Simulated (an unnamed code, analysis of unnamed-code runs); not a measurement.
# AlCl3 (C2/m): V_Cl (site 2), q = 0, part 2 of 2

One charge state (0) of a vacancy in AlCl3 (C2/m), run in a cell of 96 host atoms with 1 Cl taken out.

unnamed code; plane-wave PAW DFT, PBEsol; relaxation and single points of a defect supercell.

So far: Set-up; Geometry, PBEsol.

## 3. Levels and charges at this geometry

Level of this step: plane-wave PAW DFT, PBEsol; single point of a neutral defect supercell on the structure relaxed with PBEsol (unnamed code).

This run also reports how far each state near the gap is spread, and the spin density at the nuclei.

q0_M1.point/input.yaml reads:

```yaml
crystal:
  checkpoint: "../q0_M1.relax_smeared.run"
  host: checkpoint
basis:
  ecutwfc: 420
  xc_grid: 2
hamiltonian:
  xc: pbesol
kpoints:
  mp_grid: { grid: [1, 1, 1] }
magnetization:
  spin_polarized: true
  initial_magnetization: 1
  spin_locking: { lock_magnetization: hard }
scf:
  occupations: { method: fermi_dirac, width: 0.01 }
  max_iter: 100
output:
  forces: true
  eigenvalues: true
  charged_corrections:
    epsilon: [3.4, 3.4, 3.03]
    static_epsilon: [6.45, 6.46, 3.66]
    defect_position: [0.477464, 0.70219, 0.394545]
  eigenstates: { localisation: true }
  populations: true
  efg: {}
  band_densities: [{ bands: [v1, v1] }, { bands: [c1, c1] }]
  write_density: true
  write_potential: true
  volumetric_format: npy
  elf: true
checkpoint:
  read: "../q0_M1.relax_smeared.run"
  write: "../q0_M1.point.run"
  compress: false
  write_wavefunctions: false
  write_every: 100000
```

Started as:

```console
$ dft run input.yaml --threads 4 --pin off --max-ram 7536MiB --backend cpu --events-out ev --progress --plain --runs-dir out
```

Numbers of over 12 decimals in the logs are rounded to 6 here.

The program printed:

```text
[...]
crystal.checkpoint: the structure is that of <dir>, a `relax` run, at its step 8: its result, under pbesol at a charge of 0 e; 95 atoms read, 0 with a starting moment; crystal.structure_sha256 for this input is
[...]
Crystal: 95 atoms, lattice volume = 2303.791 Å³
Basis set: ecut = 420 eV, 45039 PW (Γ), exchange–correlation on 216×160×180 points (8 copies of the dense FFT grid, shifted against one another)
Bands: 380, of which v1, the nominal top of the filled ones, is band 285 counted from 1 (284 counted from 0)
Symmetry: 1 space group operations
[...]
k-points: 1
[...]
Starting moments: Σ|m| = 1 μB on 95 of 95 sites; this step starts from the density that it was given
[...]
SCF iter   1: F=—  HF=-88050.384295 eV  |F-HF|=—  |Δ(HF+E_count)|=         —  Δρ=4.50e-7 (↑4.46e-7 ↓4.50e-7)  dr2=2.78e-8  dr2_m=3.22e-10  M=1.000 μB ∫|m|=1.038 μB  β_m=0.30  ethr=1.55e-11  ⟨swp⟩=5.0  Hψ=1869  notcnv=0
[...]
SCF iter   2: F=-88050.384295 eV  HF=-88050.384295 eV  |F-HF|=1.56e-8  |Δ(HF+E_count)|=   8.86e-9  Δρ=3.48e-7 (↑3.47e-7 ↓3.48e-7)  dr2=1.79e-8  dr2_m=1.88e-10  M=1.000 μB ∫|m|=1.038 μB  ethr=4.88e-12  ⟨swp⟩=6.5  Hψ=3456  notcnv=0
SCF 1 converged in 2 iterations: F = -88050.384295 eV  dr2 = 1.79e-8
[...]
SCF converged after 2 iterations
Magnetization: 1.0000 μB (285.0000 up, 284.0000 down)
Absolute magnetization: 1.0396 μB (∫|ρ↑−ρ↓|, with the PAW one-centre terms)
[...]
Per-site moments (μB) at R_I (Å): [(1.1301038518059047e-5, 0.957953), (5.828927297247498e-6, 0.957869), (1.671460185678164e-5, 0.957865), [... 92 left out ...]
Free energy (F): -88050.384295 eV
[...]
Internal energy: -88050.384295 eV  (E = F + TS)
E sigma→0 (E₀):  -88050.384295 eV
Fermi energy:    4.604636 (↑ 5.060298, ↓ 3.178212) eV
[...]
--- Forces (eV/Å), atoms counted from 1 ---
  atom   1  Al    -0.00043623    -0.00026196    -0.00041946
  atom   2  Al    -0.00019056    -0.00007001    -0.00043640
  [... 11 atoms left out ...]
  atom  14  Cl     0.00403195     0.00428033     0.00015474
  [... 1 atom left out ...]
  atom  16  Cl     0.00032971    -0.00304817    -0.00193776
  [... 21 atoms left out ...]
  atom  38  Cl     0.00079974    -0.00086277     0.00065550
  atom  39  Cl     0.00251648    -0.00228731    -0.00137641
  [... 1 atom left out ...]
  atom  41  Cl    -0.00526729    -0.00131411    -0.00047255
  [... 9 atoms left out ...]
  atom  51  Al    -0.00401039    -0.00215883     0.00110554
  [... 5 atoms left out ...]
  atom  57  Al     0.00366988     0.00124869     0.00145302
  [... 11 atoms left out ...]
  atom  69  Cl     0.00128516     0.00377737    -0.00203114
  [... 5 atoms left out ...]
  atom  75  Cl    -0.00235273     0.00002020    -0.00151662
  [... 17 atoms left out ...]
  atom  93  Cl    -0.00127139     0.00084903     0.00339697
  [... 2 atoms left out ...]
  max |Σ_I F_I| component: 3.34e-5 eV/Å
--- PAW observables at the nuclei: V_zz in 10²¹ V/m², potentials from the cell's mean, atoms counted from 1 ---
  [... 26 lines on atoms farther from the defect left out ...]
  atom  14  Cl V_zz =   -11.340341   η = 0.7502   by run symmetry: allowed
            electrostatic potential = -1772.268227 V   contact ρ = 24018.420836 e/Å³   contact ρ_s (e/Å³): all electrons +0.228862, valence +0.236244
  [... 2 lines on atoms farther from the defect left out ...]
  atom  16  Cl V_zz =   -12.448845   η = 0.7311   by run symmetry: allowed
[...]
atom  38  Cl V_zz =   -11.678370   η = 0.6165   by run symmetry: allowed
[...]
atom  39  Cl V_zz =   -12.434008   η = 0.7365   by run symmetry: allowed
[...]
atom  41  Cl V_zz =   -11.343399   η = 0.7519   by run symmetry: allowed
[...]
atom  51  Al V_zz =    +0.388679   η = 0.3072   by run symmetry: allowed
[...]
atom  57  Al V_zz =    +0.336870   η = 0.4054   by run symmetry: allowed
[...]
atom  69  Cl V_zz =   -11.181953   η = 0.7697   by run symmetry: allowed
[...]
atom  75  Cl V_zz =   -11.205373   η = 0.7779   by run symmetry: allowed
[...]
atom  93  Cl V_zz =   -12.343392   η = 0.1063   by run symmetry: allowed
[...]
--- Band table (eV) ---
[...]
--- Löwdin populations: 95 sites ---
  site symbol       q [e]    m [muB]
     0     Al      2.2211     0.0000
     1     Al      2.2213     0.0000
  [... 11 atoms left out ...]
    13     Cl      7.1901     0.0217
  [... 1 atom left out ...]
    15     Cl      7.1913     0.0213
  [... 21 atoms left out ...]
    37     Cl      7.1911     0.0000
    38     Cl      7.1911     0.0209
  [... 1 atom left out ...]
    40     Cl      7.1900     0.0219
  [... 9 atoms left out ...]
    50     Al      2.3390     0.3335
  [... 5 atoms left out ...]
    56     Al      2.3422     0.3401
  [... 11 atoms left out ...]
    68     Cl      7.1900     0.0242
  [... 5 atoms left out ...]
    74     Cl      7.1896     0.0246
  [... 17 atoms left out ...]
    92     Cl      7.1840     0.1133
  [... 2 atoms left out ...]
  spilling = 0.008468 (of n_electrons = 569.000000)
--- Band densities, each state counted as filled ---
  window                                       electrons  max residual (eV)  cut levels
  bands: [v1, v1]                    1.000000 + 1.000000             4.6e-5           0
  bands: [c1, c1]                    1.000000 + 1.000000             1.4e-5           0
```

Run time: 61 s. Hardware: 4 threads of Arm Neoverse V1, shared host; peak memory 4.3 GiB; 3.9 min of CPU time.

States next to the filling edge at the first k-point, on the run's own zero (eigenstates.tsv). The participation number counts the atoms that a state is spread over, of 95; bands count from 0.

```tsv
spin	band	energy (eV)	occupation	participation	largest share on	share
down	278	1.032	1.00	42.0	Cl23	0.05
down	279	1.037	1.00	37.4	Cl61	0.07
down	280	1.040	1.00	31.6	Cl45	0.07
down	281	1.045	1.00	33.5	Cl64	0.06
down	282	1.059	1.00	25.2	Cl33	0.11
down	283	1.153	1.00	58.7	Cl33	0.03
down	284	5.204	0.00	5.9	Al57	0.27
down	285	6.463	0.00	19.2	Al51	0.15
down	286	6.535	0.00	45.5	Al55	0.07
down	287	6.538	0.00	49.6	Al53	0.06
down	288	6.589	0.00	56.6	Al49	0.04
up	279	1.036	1.00	38.2	Cl61	0.06
up	280	1.039	1.00	30.1	Cl45	0.08
up	281	1.044	1.00	30.6	Cl64	0.07
up	282	1.056	1.00	28.1	Cl33	0.10
up	283	1.151	1.00	58.4	Cl33	0.03
up	284	4.006	1.00	5.3	Al57	0.29
up	285	6.115	0.00	7.4	Al51	0.24
up	286	6.519	0.00	61.6	Al53	0.05
up	287	6.528	0.00	57.7	Al55	0.06
up	288	6.587	0.00	54.6	Al58	0.04
up	289	6.599	0.00	55.2	Al59	0.04
```

Under PBEsol at the zone centre alone, the highest filled state is spin up, spread over 5 of 95 atoms, and the lowest empty one, 1.20 eV above it, is spin down, spread over 6 of 95 atoms.

Löwdin populations of the atoms near the centre, and their excess over far atoms of the same element, which can also hold differences between inequivalent host sites (the log counts sites from 0):

```tsv
atom	distance from the centre (Å)	electrons	excess
Al57	2.32	2.342	0.121
Al51	2.33	2.339	0.118
Cl41	3.04	7.190	-0.002
Cl14	3.04	7.190	-0.002
Cl16	3.25	7.191	-0.001
Cl39	3.26	7.191	-0.001
Cl75	3.40	7.190	-0.003
Cl69	3.41	7.190	-0.002
```

The largest moments in the atoms' spheres: Cl93 0.09, Al57 0.09, Al51 0.08, Cl75 0.02, Cl16 0.02, Cl69 0.02 μB.

Contact couplings A = (2/3) μ0 ge μB gN μN ρs / (2S h), for each element's most abundant magnetic isotope:

```tsv
atom	isotope	distance from the centre (Å)	contact spin density (e/Å³)	A (MHz)
Al57	27Al	2.32	2.96	511.6
Al51	27Al	2.33	2.85	492.6
Cl93	35Cl	3.41	0.863	56.1
Cl16	35Cl	3.25	0.447	29.0
Cl39	35Cl	3.26	0.434	28.2
Cl41	35Cl	3.04	0.231	15.0
Cl14	35Cl	3.04	0.229	14.9
Cl75	35Cl	3.40	0.222	14.4
Cl69	35Cl	3.41	0.218	14.2
Al53	27Al	5.26	0.0705	12.2
```

Spin density in the ac plane at fractional y = 0.702, through the centre, with atoms of Al and Cl within 0.45 Å of it.

Values in units of 1e-2 e/Å³, 13 rows by 16 columns, each cell a mean:
```
0.0 0.0 0.0 0.0 0.0 0.0 0.0 0.0 0.0 0.0 0.0 0.0 0.0 0.0 0.0 0.0
0.0 0.0 0.0 0.0 0.0 0.0 0.0 0.0 0.0 0.0 0.0 0.0 0.0 0.0 0.0 0.0
0.0 0.0 0.0 0.0 0.0 0.0 0.0 0.0 0.0 0.0 0.0 0.0 0.0 0.0 0.0 0.0
0.0 0.0 0.0 0.0 0.0 0.0 0.0 0.0 0.0 0.0 0.0 0.0 0.0 0.0 0.0 0.0
0.0 0.0 0.0 0.0 0.0 0.0 0.0 0.0 0.2 0.0 0.0 0.0 0.0 0.0 0.0 0.0
0.0 0.0 0.0 0.0 0.0 0.0 0.2 1.3 1.4 0.6 0.1 0.0 0.0 0.0 0.0 0.0
0.0 0.0 0.0 0.0 0.0 0.1 2.7 7.3 8.9 3.9 0.2 0.0 0.0 0.0 0.0 0.0
0.0 0.0 0.0 0.3 0.4 0.4 1.7 3.7 4.5 2.1 0.2 0.0 0.0 0.0 0.0 0.0
0.0 0.0 0.0 0.3 0.2 0.1 0.2 0.5 0.4 0.1 0.2 0.0 0.0 0.0 0.0 0.0
0.0 0.0 0.0 0.0 0.0 0.0 0.0 0.0 0.0 0.0 0.0 0.0 0.0 0.0 0.0 0.0
0.0 0.0 0.0 0.0 0.0 0.0 0.0 0.0 0.0 0.0 0.0 0.0 0.0 0.0 0.0 0.0
0.0 0.0 0.0 0.0 0.0 0.0 0.0 0.0 0.0 0.0 0.0 0.0 0.0 0.0 0.0 0.0
0.0 0.0 0.0 0.0 0.0 0.0 0.0 0.0 0.0 0.0 0.0 0.0 0.0 0.0 0.0 0.0
```
Columns run along a (15.7 Å), rows up along c (13.2 Å). Atoms in or near the plane, at fractional coordinates: Al at (0.61, 0.00), Cl at (0.28, 0.39), Cl at (0.98, 0.11), Al at (0.60, 0.51), Cl at (0.26, 0.89), Cl at (0.98, 0.60), Cl at (0.48, 0.90).

Valence density in the ac plane at fractional y = 0.702, through the centre, with atoms of Al and Cl within 0.45 Å of it. It is the smooth field of the valence electrons, not physical close to the nuclei.

Ten even steps from '0' (0.0 e/Å³) to '9' (1.7 e/Å³), each cell a mean:
```
11110000001233210012343211001110000000000000
12210000015998410025889621012332100000000000
12210000027998310138638510013443100000000000
00000000014653100025885200012331000000000000
00000000000100000001110000000000000000000000
00000000000000000000000000000000000000000000
00000000000000000000000000000000000000000000
31000000000000000000000111000000121100000023
95100012321000000000001111000013564200001588
96200135641000001111000111000124664100003873
62100134421000001111000000000112221000002688
11000011100000011110000000000000000000000122
11110000000133211000000000011110000000000000
12210000002699731000000000113321000000000000
12210000014999720000000000124542000000000000
00000000002575200000000000023421000000000000
00000000000110000000000000001100000000000000
00000000000000000000000000000000000000000000
00000000000000000000000000000000000000000000
31000000000000000000000000000000121100000123
95100012321000000000001111000013564200002588
95100135531000011111001111000124663100003964
52100123320000011211000111000112221000002687
11000011000000011110000000000010000000000122
```
Columns run along a (15.7 Å), rows up along c (13.2 Å). Atoms in or near the plane, at fractional coordinates: Al at (0.61, 0.00), Cl at (0.28, 0.39), Cl at (0.98, 0.11), Al at (0.60, 0.51), Cl at (0.26, 0.89), Cl at (0.98, 0.60), Cl at (0.48, 0.90).

Electrostatic potential energy in the ac plane at fractional y = 0.702, through the centre, with atoms of Al and Cl within 0.45 Å of it. With pseudopotentials it is smooth inside the atoms' cores, unlike the true potential.

Values in eV, 13 rows by 16 columns, each cell a mean:
```
 -1   3   7   4 -12   0  -1 -11  -8  -9  -6   5   9   9   8   5
  4   6   8  -4 -23   3   2 -27 -10   5  -2   1   9   9   8   7
  8   9   9   7   7   9   8   4   7   8   7   8   9   9   9   9
  8   9   9   9   9   9   9   9   8   8   9   8   8   9   9   8
 -8   8   5   4   8   8   6   7   5   6   6  -2  -5   8   7 -16
 -8   5  -3   0   7   5  -2   2   4  -6  -6  -2   1   9   4 -24
 -1   2   6   7   4   2  -4   2   2 -12  -8   6   9   9   8   4
  1   4   8   3 -25  -8   6   8   6   1  -4   4   9   9   8   6
  7   8   9   5  -9   4   9   9   8   7  -1   6   9   9   8   8
  9   9   9   9   9   9   9   9   9   9   8   9   9   9   9   9
  3   8   8   8   9   9   8   8   8   8   8   6   4   8   8  -1
-13   7  -1   1   8   7   4   6   5   4   3  -5  -5   8   3 -28
  0   3   4   6   7   3  -6   2   4 -10 -11   3   7   9   6  -6
```
Columns run along a (15.7 Å; values clipped at the 3rd and 97th percentile), rows up along c (13.2 Å). Atoms in or near the plane, at fractional coordinates: Al at (0.61, 0.00), Cl at (0.28, 0.39), Cl at (0.98, 0.11), Al at (0.60, 0.51), Cl at (0.26, 0.89), Cl at (0.98, 0.60), Cl at (0.48, 0.90).

From the caveats of place-levels on the PBEsol run of this state at the zone centre alone, each cut to its opening words:

- charge 0 (1 μB): its only k-point is the zone centre, where a defect's energies can be off by tenths of an eV or more
- charge 0 (1 μB): flagged: stability check not made

## 4. What came out

```yaml
charge: 0
total_moment: 1.00 μB, locked in the input
energy_gained_in_the_first_finished_relaxation_of_this_state_as_set_up: 2.42 eV, from the randomly displaced start
largest_displacement_from_the_ideal_sites: 0.28 Å
atoms_nearest_to_the_centre: Al 2.32, Al 2.33, Cl 3.04, Cl 3.04, Cl 3.25, Cl 3.26 Å
highest_filled_state_at_the_first_k_point: spin up, spread over 5 of 95 atoms
lowest_empty_state_at_the_first_k_point: 1.20 eV above it, spin down, spread over 6 of 95 atoms
largest_contact_hyperfine_coupling: 512 MHz (27Al, Al57)
```

In words: At charge 0 the cell relaxes by 2.42 eV from its start (a figure that depends in part on that start) in its first finished relaxation; after the last one (PBEsol) atoms stand up to 0.28 Å from the ideal sites; at the first k-point the highest filled state is spread over 5 of 95 atoms and the lowest empty one lies 1.20 eV above it. place-levels (PBEsol) holds charge 0 at 1 μB, and puts (+1/0) at 3.60 eV above the valence top, with a gap of 5.31 eV. The energy fell by 2.423 eV from the randomly displaced start; against the sites as typed, Cl93 ends farthest off, by 0.28 Å, once the mean shift is taken out. What this leaves open: sampling at the zone centre alone can move energies of charged and open-shell states by tenths of an eV or more in cells of this size; PBEsol makes the gap too small and tends to spread out bound carriers.

[Logs are printed without paths, hosts, clocks, repeated set-up lines and the standing remarks that a program may print on its own settings, such as how far it seeks lower states.]

[Hosts, paths, dates, database ids (printed as entryN), source tags and the programs' standing remarks are cut or masked in the printed files.]

[A defect's name tells the site on which it was built; relaxed atoms can leave that site.]

[For some hosts the program warned that the k-mesh of the response run may be too coarse for force constants and the static dielectric constant; such warnings are not shown here.]
